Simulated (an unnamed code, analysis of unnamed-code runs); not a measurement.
# A defect in a sheet: Sc_Sn in monolayer SnS2, part 2 of 2

Question: what does Sc_Sn cost in monolayer SnS2, which spin state does it take, and where do its states lie against the vacuum level? Model: a cell of 27 host atoms with 1 Sn taken out and 1 Sc put in, with vacuum above and below.

unnamed code; plane-wave PAW DFT, LDA; supercells relaxed in a periodic cell with vacuum, the primitive cell and the final single points with the Coulomb interaction cut along the normal.

So far. Step 4 (Band edges against the vacuum level): The band edges were searched for over the zone, on the density of this mesh. The valence top lies 6.88 eV and the conduction bottom 5.42 eV below the vacuum level: a gap of 1.45 eV.

## 5. Relaxing the neutral defect

Level of this step: plane-wave PAW DFT, LDA, fully periodic cell with vacuum; relaxation of a defect in a monolayer at fixed charge, a uniform background where charged (unnamed code).

Atoms start from random displacements, so no symmetry is imposed. The relaxation runs in a plain periodic cell, 17 Å high against 33 Å with the cut-off, with 14 Å between the perfect sheet and its image; that is cheaper, but a defect with a dipole feels the field of its images there. The electron count is odd, and the moment is held at 1 μB.

The input, q0_M1.relax_smeared/input.yaml:

```yaml
crystal:
  lattice:
    - [10.85129892, -8.5e-07, 0.0]
    - [-5.42564872, 9.39750096, 0.0]
    - [0.0, 0.0, 17.0]
  atoms:
    - { symbol: Sn, position: [0.33333333, 0.33333333, 0.5] }
    - { symbol: S, position: [0.11111111, 0.22222222, 0.41365294] }
    - { symbol: S, position: [0.22222222, 0.11111111, 0.58634706] }
    - { symbol: Sn, position: [0.33333333, 0.66666667, 0.5] }
    - { symbol: S, position: [0.11111111, 0.55555556, 0.41365294] }
    - { symbol: S, position: [0.22222222, 0.44444444, 0.58634706] }
    - { symbol: Sn, position: [0.33333333, 1.0, 0.5] }
    - { symbol: S, position: [0.11111111, 0.88888889, 0.41365294] }
    - { symbol: S, position: [0.22222222, 0.77777778, 0.58634706] }
    - { symbol: Sn, position: [0.66666667, 0.33333333, 0.5] }
    - { symbol: S, position: [0.44444444, 0.22222222, 0.41365294] }
    - { symbol: S, position: [0.55555556, 0.11111111, 0.58634706] }
    - { symbol: Sc, position: [0.66666667, 0.66666667, 0.5] }
    - { symbol: S, position: [0.44444444, 0.55555556, 0.41365294] }
    - { symbol: S, position: [0.55555556, 0.44444444, 0.58634706] }
    - { symbol: Sn, position: [0.66666667, 1.0, 0.5] }
    - { symbol: S, position: [0.44444444, 0.88888889, 0.41365294] }
    - { symbol: S, position: [0.55555556, 0.77777778, 0.58634706] }
    - { symbol: Sn, position: [1.0, 0.33333333, 0.5] }
    - { symbol: S, position: [0.77777778, 0.22222222, 0.41365294] }
    - { symbol: S, position: [0.88888889, 0.11111111, 0.58634706] }
    - { symbol: Sn, position: [1.0, 0.66666667, 0.5] }
    - { symbol: S, position: [0.77777778, 0.55555556, 0.41365294] }
    - { symbol: S, position: [0.88888889, 0.44444444, 0.58634706] }
    - { symbol: Sn, position: [1.0, 1.0, 0.5] }
    - { symbol: S, position: [0.77777778, 0.88888889, 0.41365294] }
    - { symbol: S, position: [0.88888889, 0.77777778, 0.58634706] }
basis:
  ecutwfc: 420
  xc_grid: 2
hamiltonian:
  xc: lda
kpoints:
  mp_grid: { grid: [2, 2, 1] }
magnetization:
  spin_polarized: true
  initial_magnetization: 1
  spin_locking: { lock_magnetization: hard }
scf:
  occupations: { method: fermi_dirac, width: 0.01 }
  max_iter: 60
output:
  forces: true
relax:
  f_tol: 0.03
  max_steps: 80
  random_displacement: { amplitude: 0.03, seed: 8570 }
```

Started as:

```bash
dft run input.yaml --threads 4 --pin off --max-ram 15073MiB --backend cpu --events-out ev --progress --plain --runs-dir out
```

Numbers of over 12 decimals in the logs are rounded to 6 here.

Output:

```text
[...]
Crystal: 27 atoms, lattice volume = 1733.576 Å³
Basis set: ecut = 420 eV, 33825 PW (Γ), exchange–correlation on 150×150×240 points (8 copies of the dense FFT grid, shifted against one another)
Bands: 143, of which v1, the nominal top of the filled ones, is band 116 counted from 1 (115 counted from 0)
Symmetry: 1 space group operations
k-points: 4
[...]
Starting moments: Σ|m| = 1 μB on 27 of 27 sites
[...]
SCF iter   1: F=—  HF=-64779.867735 eV  |F-HF|=—  |Δ(HF+E_count)|=         —  Δρ=1.07e-2 (↑1.07e-2 ↓1.03e-2)  dr2=1.18e1  dr2_m=5.37e-3  M=1.000 μB ∫|m|=1.004 μB  β_m=0.30  ethr=3.10e-3  ⟨swp⟩=8.8  Hψ=5648  notcnv=0  defer=11
[...]
spin=Collinear: Resta preconditioning applied to the charge; magnetization (m = ρ↑ − ρ↓) channel mixes plain (no charge-response kernel on spin).
SCF iter   2: F=—  HF=-64784.485314 eV  |F-HF|=—  |Δ(HF+E_count)|=    4.62e0  Δρ=7.07e-3 (↑7.07e-3 ↓6.77e-3)  dr2=3.61e0  dr2_m=4.35e-3  M=1.000 μB ∫|m|=1.006 μB  β_m=0.47  ethr=3.10e-3  ⟨swp⟩=2.0  Hψ=1734  notcnv=0  defer=152
[...]
SCF iter  11: F=-64788.566890 eV  HF=-64788.566890 eV  |F-HF|=3.23e-8  |Δ(HF+E_count)|=   2.18e-7  Δρ=6.60e-7 (↑5.29e-7 ↓6.60e-7)  dr2=3.83e-8  dr2_m=1.67e-9  M=1.000 μB ∫|m|=1.055 μB  ethr=4.13e-10  ⟨swp⟩=1.0  Hψ=2595  notcnv=0
SCF 1 converged in 11 iterations: F = -64788.566890 eV  dr2 = 3.83e-8
[...]
relax step   1: F+E_penalty+E_count = -64788.56688979 eV  Δ(F+E_penalty+E_count) = +0.000e0 eV  max|allowed force component| = 5.113e-1 eV/Å  Δτ_max = 0.0000 Å  (11 SCF iters, dr2 threshold 2.25e-5 eV, accepted)
[...]
relax step   2: F+E_penalty+E_count = -64788.58332279 eV  Δ(F+E_penalty+E_count) = -1.643e-2 eV  max|allowed force component| = 3.862e-1 eV/Å  Δτ_max = 0.1224 Å  (7 SCF iters, dr2 threshold 1.63e-5 eV, accepted)
relax step   3: F+E_penalty+E_count = -64788.70062049 eV  Δ(F+E_penalty+E_count) = -1.173e-1 eV  max|allowed force component| = 3.303e-2 eV/Å  Δτ_max = 0.0745 Å  (7 SCF iters, dr2 threshold 9.32e-6 eV, accepted)
[...]
relax step   4: F+E_penalty+E_count = -64788.70150482 eV  Δ(F+E_penalty+E_count) = -8.843e-4 eV  max|allowed force component| = 5.744e-3 eV/Å  Δτ_max = 0.0206 Å  (8 SCF iters, accepted)
SCF converged after 8 iterations
Stability checked in part: among states of this total moment the steps that led to this state did not find it unstable. No probe was made; neither looks for a lower state of another moment (fixed_total_moment; see scf.lower_state_search)
Magnetization: 1.0000 μB (116.0000 up, 115.0000 down)
Absolute magnetization: 1.0551 μB (∫|ρ↑−ρ↓|, with the PAW one-centre terms)
[...]
Per-site moments (μB) at R_I (Å): [(0.000282591, 1.045098), (0.022968, 1.049234), (0.023077, 1.049186), [... 24 left out ...]
Free energy (F): -64788.701505 eV
[...]
Internal energy: -64788.695194 eV  (E = F + TS)
E sigma→0 (E₀):  -64788.698349 eV
Entropy (-TS):   -0.006311 eV (-0.234 meV/atom)
Fermi energy:    -2.382644 (↑ -1.641610, ↓ -2.411632) eV
[...]
--- Forces (eV/Å), atoms counted from 1 ---
  atom   1  Sn    -0.00301481    -0.00574375    -0.00041634
  atom   2  S     -0.00229833     0.00144267    -0.00053353
  atom   3  S      0.00248385    -0.00038981     0.00297243
  atom   4  Sn    -0.00516892     0.00162571    -0.00055511
  atom   5  S      0.00033715    -0.00224588    -0.00011161
  atom   6  S      0.00365257     0.00132283     0.00077101
  atom   7  Sn    -0.00076200    -0.00157982     0.00377272
  atom   8  S     -0.00233412    -0.00175996     0.00125655
  atom   9  S      0.00088991     0.00324644     0.00355131
  atom  10  Sn     0.00391295    -0.00398201    -0.00342618
  atom  11  S     -0.00036728     0.00227695     0.00234228
  atom  12  S     -0.00299666    -0.00118637     0.00303133
  atom  13  Sc    -0.00070005    -0.00092182    -0.00036182
  atom  14  S      0.00405810     0.00302338    -0.00370379
  atom  15  S     -0.00044642     0.00321664     0.00153830
  atom  16  Sn    -0.00239253     0.00501895    -0.00337995
  atom  17  S      0.00321293    -0.00134789     0.00053427
  atom  18  S      0.00286579    -0.00206096     0.00260577
  atom  19  Sn     0.00016876    -0.00086344    -0.00514902
  atom  20  S      0.00174962     0.00121044    -0.00038964
  atom  21  S     -0.00082500    -0.00391697    -0.00001583
  atom  22  Sn     0.00284406     0.00218067    -0.00124471
  atom  23  S     -0.00220326     0.00202684    -0.00239330
  atom  24  S     -0.00345450     0.00071319    -0.00016443
  atom  25  Sn     0.00411459     0.00354688    -0.00002398
  atom  26  S     -0.00037191    -0.00413221    -0.00239222
  atom  27  S     -0.00295771    -0.00072714     0.00189208
  max |Σ_I F_I| component: 6.59e-6 eV/Å
--- Relaxed structure (4 steps of the walk, 4 accepted, 0 SCFs on fresh bases) ---
  F+E_penalty+E_count = -64788.70150482 eV   max|allowed force component| = 5.744e-3 eV/Å
  atoms:
    - { symbol: Sn, position: [0.335829, 0.336035, 0.499868] }
    - { symbol: S, position: [0.112146, 0.221284, 0.413459] }
    - { symbol: S, position: [0.221054, 0.112291, 0.586190] }
    - { symbol: Sn, position: [0.335791, 0.666776, 0.499822] }
    - { symbol: S, position: [0.112104, 0.557822, 0.413424] }
    - { symbol: S, position: [0.220760, 0.443909, 0.586129] }
    - { symbol: Sn, position: [0.333277, 1.000157, 0.502504] }
    - { symbol: S, position: [0.112374, 0.889701, 0.413511] }
    - { symbol: S, position: [0.221044, 0.775738, 0.586163] }
    - { symbol: Sn, position: [0.666580, 0.336020, 0.499994] }
    - { symbol: S, position: [0.443803, 0.221101, 0.413570] }
    - { symbol: S, position: [0.557579, 0.112280, 0.586277] }
    - { symbol: Sc, position: [0.666614, 0.666826, 0.499926] }
    - { symbol: S, position: [0.443352, 0.555158, 0.413053] }
    - { symbol: S, position: [0.554923, 0.443542, 0.586760] }
    - { symbol: Sn, position: [0.666585, 0.997574, 0.499967] }
    - { symbol: S, position: [0.443763, 0.889726, 0.413568] }
    - { symbol: S, position: [0.554891, 0.778391, 0.586725] }
    - { symbol: Sn, position: [0.999924, 0.333465, 0.497119] }
    - { symbol: S, position: [0.775465, 0.221243, 0.413544] }
    - { symbol: S, position: [0.889588, 0.112641, 0.586167] }
    - { symbol: Sn, position: [0.997392, 0.666768, 0.499801] }
    - { symbol: S, position: [0.778128, 0.555098, 0.413074] }
    - { symbol: S, position: [0.889604, 0.443962, 0.586169] }
    - { symbol: Sn, position: [0.997372, 0.997589, 0.499817] }
    - { symbol: S, position: [0.778170, 0.890067, 0.413063] }
    - { symbol: S, position: [0.889927, 0.778435, 0.586677] }
```

It took 2.3 min on 4 threads of Arm Neoverse V2, shared host; peak memory 5.2 GiB.

In the next tables energies count from the displaced start, and moves from the positions in the input.

Step by step:

```csv
step,energy less that of the first step (eV),largest force component (eV/Å)
1,0.0000,0.5113
2,-0.0164,0.3862
3,-0.1337,0.0330
4,-0.1346,0.0057
```

The atoms that moved most (Å, from the sites as typed, ahead of the random displacement, the mean shift of all atoms taken out):

```csv
atom,dx,dy,dz,length
Sn19,0.000,0.000,-0.047,0.047
Sn7,0.000,0.000,0.045,0.045
Sn1,0.014,0.024,0.000,0.028
Sn10,-0.014,0.024,0.002,0.028
Sn16,0.014,-0.024,0.002,0.028
Sn25,-0.014,-0.024,-0.001,0.028
Sn4,0.028,0.000,-0.001,0.028
Sn22,-0.027,0.000,-0.001,0.027
```

Final coordinates:

```xyz
27
Lattice="10.8513 0.0000 0.0000 -5.4256 9.3975 0.0000 0.0000 0.0000 17.0000" Properties=species:S:1:pos:R:3
Sn    1.8210    3.1579    8.4978
S     0.0163    2.0795    7.0288
S     1.7895    1.0553    9.9652
Sn    0.0261    6.2660    8.4970
S    -1.8101    5.2421    7.0282
S    -0.0130    4.1716    9.9642
Sn   -1.8100    9.3990    8.5426
S    -3.6078    8.3610    7.0297
S    -1.8103    7.2900    9.9648
Sn    5.4101    3.1577    8.4999
S     3.6162    2.0778    7.0307
S     5.4413    1.0552    9.9667
Sc    3.6157    6.2665    8.4987
S     1.7989    5.2171    7.0219
S     3.6151    4.1682    9.9749
Sn    1.8208    9.3747    8.4994
S    -0.0119    8.3612    7.0307
S     1.7980    7.3149    9.9743
Sn    9.0412    3.1337    8.4510
S     7.2144    2.0791    7.0302
S     9.0420    1.0585    9.9648
Sn    7.2054    6.2659    8.4966
S     5.4319    5.2165    7.0223
S     7.2446    4.1721    9.9649
Sn    5.4102    9.3748    8.4969
S     3.6150    8.3644    7.0221
S     5.4334    7.3153    9.9735
```

The atoms nearest to the centre after the run:

```
atom  distance (Å)
Sc13         0.002
 S15         2.564
 S27         2.564
 S23         2.564
 S18         2.566
 S14         2.567
 S26         2.567
Sn10         3.587
Sn22         3.588
 Sn1         3.589
Sn25         3.590
 Sn4         3.591
Sn16         3.591
```

All neutral relaxations:

```
moment (μB)  filling        outcome  structures computed  largest displacement from the input (Å)  added thickness (Å)     time
          1    fixed  not converged                    -                                        -                    -  1.8 min
          1  smeared      converged                    4                                     0.05                 0.02  2.3 min
```

With the common shift of the atoms taken out, the largest displacement is 0.05 Å, and the sheet with its defect is 0.02 Å thicker than the perfect one.

## 6. Energies and states on the vacuum scale

Single points with the cut-off give energies without the images along the normal, and levels against the vacuum; the images in the plane remain.

The cell differs from the one that the last finished run ended in (c 17.000 → 33.000 Å).

The input, q0_M1.point.lda/input.yaml:

```yaml
crystal:
  lattice:
    - [10.85129892, -8.5e-07, 0.0]
    - [-5.42564872, 9.39750096, 0.0]
    - [0.0, 0.0, 33.0]
  atoms:
    - { symbol: Sn, position: [0.33582893, 0.33603522, 0.4999321] }
    - { symbol: S, position: [0.11214618, 0.22128377, 0.45541814] }
[... 10 atom lines left out ...]
    - { symbol: Sc, position: [0.6666141, 0.66682564, 0.49996195] }
    - { symbol: S, position: [0.44335186, 0.55515767, 0.45520899] }
    - { symbol: S, position: [0.55492255, 0.44354235, 0.54469457] }
[... 2 atom lines left out ...]
    - { symbol: S, position: [0.55489132, 0.77839129, 0.54467655] }
[... 4 atom lines left out ...]
    - { symbol: S, position: [0.77812781, 0.55509763, 0.45522014] }
[... 3 atom lines left out ...]
    - { symbol: S, position: [0.88992715, 0.77843512, 0.54465161] }
  periodic: [true, true, false]
basis:
  ecutwfc: 420
  xc_grid: 2
hamiltonian:
  xc: lda
kpoints:
  mp_grid: { grid: [2, 2, 1] }
magnetization:
  spin_polarized: true
  initial_magnetization: 1
  spin_locking: { lock_magnetization: hard }
scf:
  occupations: { method: fermi_dirac, width: 0.01 }
  max_iter: 60
output:
  forces: true
  eigenvalues: true
  eigenstates: { localisation: true }
  populations: true
  dos: { e_range: [-4, 4], de: 0.05, method: smearing }
checkpoint:
  write: "../q0_M1.point.lda.run"
  compress: false
  write_wavefunctions: false
  write_every: 100000
```

Output:

```text
[...]
Crystal: 27 atoms, lattice volume = 3365.178 Å³
Basis set: ecut = 420 eV, 65631 PW (Γ), exchange–correlation on 150×150×450 points (8 copies of the dense FFT grid, shifted against one another)
Bands: 143, of which v1, the nominal top of the filled ones, is band 116 counted from 1 (115 counted from 0)
Symmetry: 1 space group operations
[...]
k-points: 4
[...]
Starting moments: Σ|m| = 1 μB on 27 of 27 sites
[...]
SCF iter   1: F=—  HF=-64780.166239 eV  |F-HF|=—  |Δ(HF+E_count)|=         —  Δρ=7.67e-3 (↑7.67e-3 ↓7.34e-3)  dr2=1.12e1  dr2_m=6.54e-3  M=1.000 μB ∫|m|=1.017 μB  β_m=0.30  ethr=3.10e-3  ⟨swp⟩=9.5  Hψ=6198  notcnv=0  defer=113
[...]
SCF iter  15: F=-64788.701529 eV  HF=-64788.701529 eV  |F-HF|=4.95e-10  |Δ(HF+E_count)|=  2.18e-10  Δρ=4.55e-8 (↑4.55e-8 ↓4.42e-8)  dr2=1.21e-10  dr2_m=4.87e-11  M=1.000 μB ∫|m|=1.056 μB  ethr=1.43e-12  ⟨swp⟩=2.0  Hψ=2097  notcnv=0
SCF 1 converged in 15 iterations: F = -64788.701529 eV  dr2 = 1.21e-10
[...]
SCF converged after 15 iterations
[...]
Magnetization: 1.0000 μB (116.0000 up, 115.0000 down)
Absolute magnetization: 1.0551 μB (∫|ρ↑−ρ↓|, with the PAW one-centre terms)
[...]
Per-site moments (μB) at R_I (Å): [(0.000282932, 1.045098), (0.022964, 1.049234), (0.023073, 1.049186), [... 24 left out ...]
Free energy (F): -64788.701529 eV
[...]
Internal energy: -64788.695218 eV  (E = F + TS)
E sigma→0 (E₀):  -64788.698374 eV
Entropy (-TS):   -0.006311 eV (-0.234 meV/atom)
Fermi energy:    -6.943213 (↑ -6.202175, ↓ -6.972194) eV
[...]
--- Forces (eV/Å), atoms counted from 1 ---
  atom   1  Sn    -0.00302402    -0.00575897    -0.00042756
  atom   2  S     -0.00230351     0.00144662    -0.00049850
  [... 7 atoms left out ...]
  atom  10  Sn     0.00391997    -0.00399484    -0.00343479
  [... 2 atoms left out ...]
  atom  13  Sc    -0.00069574    -0.00091456    -0.00036721
  atom  14  S      0.00403778     0.00301290    -0.00369725
  atom  15  S     -0.00044333     0.00319549     0.00153847
  [... 2 atoms left out ...]
  atom  18  S      0.00284901    -0.00204845     0.00260514
  [... 3 atoms left out ...]
  atom  22  Sn     0.00286269     0.00218060    -0.00125972
  atom  23  S     -0.00218645     0.00201259    -0.00238740
  [... 2 atoms left out ...]
  atom  26  S     -0.00037757    -0.00411048    -0.00238586
  atom  27  S     -0.00294044    -0.00071799     0.00189578
  max |Σ_I F_I| component: 2.53e-5 eV/Å
--- Band table (eV; the first three rows and the last of 8) ---
[...]
[... further k-points left out ...]
  ° read free of the cell's end (the report's vacuum.weakly_bound_levels)
--- Löwdin populations: 27 sites ---
  site symbol       q [e]    m [muB]
     0     Sn     13.2411    -0.0057
     1      S      6.2838     0.0309
  [... 7 atoms left out ...]
     9     Sn     13.2411    -0.0057
  [... 2 atoms left out ...]
    12     Sc     10.1456    -0.0087
    13      S      6.3523     0.0775
    14      S      6.3524     0.0773
  [... 2 atoms left out ...]
    17      S      6.3524     0.0774
  [... 3 atoms left out ...]
    21     Sn     13.2411    -0.0057
    22      S      6.3522     0.0781
  [... 2 atoms left out ...]
    25      S      6.3522     0.0780
    26      S      6.3524     0.0781
  spilling = 0.006066 (of n_electrons = 231.000000)
```

Run time: 2.8 min. Hardware: 4 threads; peak memory 10 GiB.

With the cut-off the largest force on the relaxed structure is 0.007 eV/Å, so the structure stays at rest.

From eigenstates.tsv, first k-point; energies on the run's zero. The participation number counts the atoms that a state is spread over, of 27; bands count from 0.

| spin | band | energy (eV) | occupation | participation | largest share on | share |
| --- | --- | --- | --- | --- | --- | --- |
| down | 110 | -7.114 | 1.00 | 13.7 | S21 | 0.10 |
| down | 111 | -7.054 | 1.00 | 20.8 | S18 | 0.06 |
| down | 112 | -7.054 | 1.00 | 20.8 | S24 | 0.06 |
| down | 113 | -7.022 | 0.99 | 14.0 | S14 | 0.10 |
| down | 114 | -6.984 | 0.77 | 12.8 | S18 | 0.12 |
| down | 115 | -6.984 | 0.76 | 12.8 | S15 | 0.13 |
| down | 116 | -5.193 | 0.00 | 15.5 | Sc13 | 0.17 |
| down | 117 | -5.193 | 0.00 | 15.5 | Sc13 | 0.17 |
| down | 118 | -4.954 | 0.00 | 15.0 | Sn7 | 0.13 |
| down | 119 | -4.788 | 0.00 | 18.4 | S2 | 0.09 |
| down | 120 | -4.788 | 0.00 | 18.4 | S9 | 0.10 |
| up | 110 | -7.162 | 1.00 | 13.7 | S21 | 0.10 |
| up | 111 | -7.107 | 1.00 | 21.1 | S18 | 0.06 |
| up | 112 | -7.107 | 1.00 | 21.1 | S27 | 0.06 |
| up | 113 | -7.083 | 1.00 | 14.0 | S14 | 0.10 |
| up | 114 | -7.050 | 1.00 | 12.8 | S18 | 0.12 |
| up | 115 | -7.050 | 1.00 | 12.9 | S15 | 0.13 |
| up | 116 | -5.216 | 0.00 | 15.7 | Sc13 | 0.16 |
| up | 117 | -5.216 | 0.00 | 15.7 | Sc13 | 0.16 |
| up | 118 | -4.980 | 0.00 | 15.0 | Sn7 | 0.13 |
| up | 119 | -4.812 | 0.00 | 18.4 | S2 | 0.10 |
| up | 120 | -4.812 | 0.00 | 18.4 | S9 | 0.08 |

Löwdin populations of the atoms near the centre, and their excess over far atoms of the same element, which can also hold differences between inequivalent host sites (the log counts sites from 0):

```
atom  distance from the centre (Å)  electrons  excess
Sc13                          0.00     10.146       -
 S15                          2.56      6.352   0.069
 S27                          2.56      6.352   0.069
 S23                          2.56      6.352   0.069
 S18                          2.57      6.352   0.069
 S14                          2.57      6.352   0.069
 S26                          2.57      6.352   0.069
Sn10                          3.59     13.241  -0.008
```

The largest moments in the atoms' spheres: S27 0.06, S23 0.06, S26 0.06, S14 0.06, S18 0.06, S15 0.06 μB.

Formation energy from total energies, with Sn (alpha-Sn (diamond)) and Sc (hcp) as references:

```
total moment (μB)  formation energy (eV)
                1                  -2.18
```

At the limits that the elements set: -3.37 eV (S-rich) and -2.18 eV (Sn-rich); other compounds of these elements are not counted.

## 7. Outcome

```
valence top of the perfect sheet below vacuum                               : 6.88 eV
gap of the perfect sheet (LDA)                                              : 1.45 eV
largest displacement, common shift taken out                                : 0.05 Å
atoms nearest to the centre                                                 : Sc 0.00, S 2.56, S 2.56, S 2.56, S 2.57, S 2.57, S 2.57 Å
formation energy, elements as references (LDA)                              : -2.18 eV
moment of the lowest state among those obtained                             : 1 μB
levels over 0.1 eV inside the gap, on about a quarter of the atoms or fewer : 0
```

Under LDA the neutral defect costs -2.18 eV against the perfect sheet and the elements' reference phases, so it is downhill from them, with the moment held at 1 μB, the only one obtained. At the first k-point no level inside the gap and clear of its edges is confined to about a quarter of the atoms or fewer. Limits: the images lie 10.9 Å apart in the plane; semilocal functionals make the gap too small and spread bound carriers; Kohn–Sham levels are not transition levels, and excitons, strong in sheets, are left out; a free-standing sheet, no substrate.

[Logs are printed without paths, hosts, clocks, repeated set-up lines and the standing remarks that a program may print on its own settings, such as how far it seeks lower states.]

[Hosts, paths, dates, database ids (printed as entryN), source tags and the programs' standing remarks are cut or masked in the printed files.]

[Maps of the electrostatic potential energy from the unnamed code leave out the sawtooth potential of an applied field or a dipole correction, so their vacuum need not be flat.]
